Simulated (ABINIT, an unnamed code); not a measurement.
Two runs on CaO (Lime).

```xyz
2
Lattice="0.0000 2.4065 2.4065 2.4065 0.0000 2.4065 2.4065 2.4065 0.0000" Properties=species:S:1:pos:R:3 pbc="T T T"
Ca    0.0000    0.0000    0.0000
O     2.4065    2.4065    2.4065
```

The cell and positions come from the Crystallography Open Database and are kept as given unless a step says otherwise.

The first (ABINIT, G0W0 on PBE, norm-conserving files, 6×6×6 mesh, 214 bands, screening to 283 eV, Godby-Needs plasmon pole) moved the gap on the mesh from 3.66 eV to 5.87 eV.

Question: What gap does the second give (ABINIT, G0W0 on PBE, norm-conserving files, 6×6×6 mesh, 514 bands, screening to 435.4 eV, Godby-Needs plasmon pole)?

5.94 eV, that is +0.07 eV from the first. More bands and a higher cutoff deepen the correlation part, unequally for the two edges.

In the G0W0 run levels were corrected at 2 k points alone, so a gap called «on the mesh» is the least over those, and an edge elsewhere would be missed.

Measured cost of this study's runs, whether or not they are used above (ABINIT, PBE, CaO, 2 atoms, cutoff 36 Ha), all on 8 MPI ranks of Arm Neoverse V2, shared host:

| run | k-mesh | bands | screening cutoff | frequencies | wall time |
| --- | --- | --- | --- | --- | --- |
| SCF | 8×8×8 | – | – | – | 4.8 s |
| states at fixed density | 6×6×6 | 522 | – | – | 14 s |
| screening | 6×6×6 | 214 | 10.4 Ha | plasmon pole | 2 min |
| G0W0 self-energy | 6×6×6 | 214 | 10.4 Ha | plasmon pole | 25 s |
| screening | 6×6×6 | 514 | 16 Ha | plasmon pole | 11 min |
| G0W0 self-energy | 6×6×6 | 514 | 16 Ha | plasmon pole | 3 min |

Each time is that of one step. Some steps read the files of earlier runs, which need not all be listed here.

[Paths, hosts, dates, memory and timing lines, banners, echoed tables and standing remarks are left out of the program output.]

[Logs are printed without paths, hosts, clocks, repeated set-up lines and the standing remarks that a program may print on its own settings, such as how far it seeks lower states.]

[Runs of the session that timed out or met a known fault of the program may be left out.]

[Hosts, paths, dates, database ids (printed as entryN), source tags and the programs' standing remarks are cut or masked in the printed files.]

[G0W0 gaps are taken among the corrected bands and points alone; a level outside them can change the order at an edge.]

[Where the unnamed code stands beside ABINIT at settings called matched, ABINIT's density can come from a denser mesh and the files from another edition; pairs whose starting gaps differed by over 0.03 eV were left out, so agreement reads better than it is.]
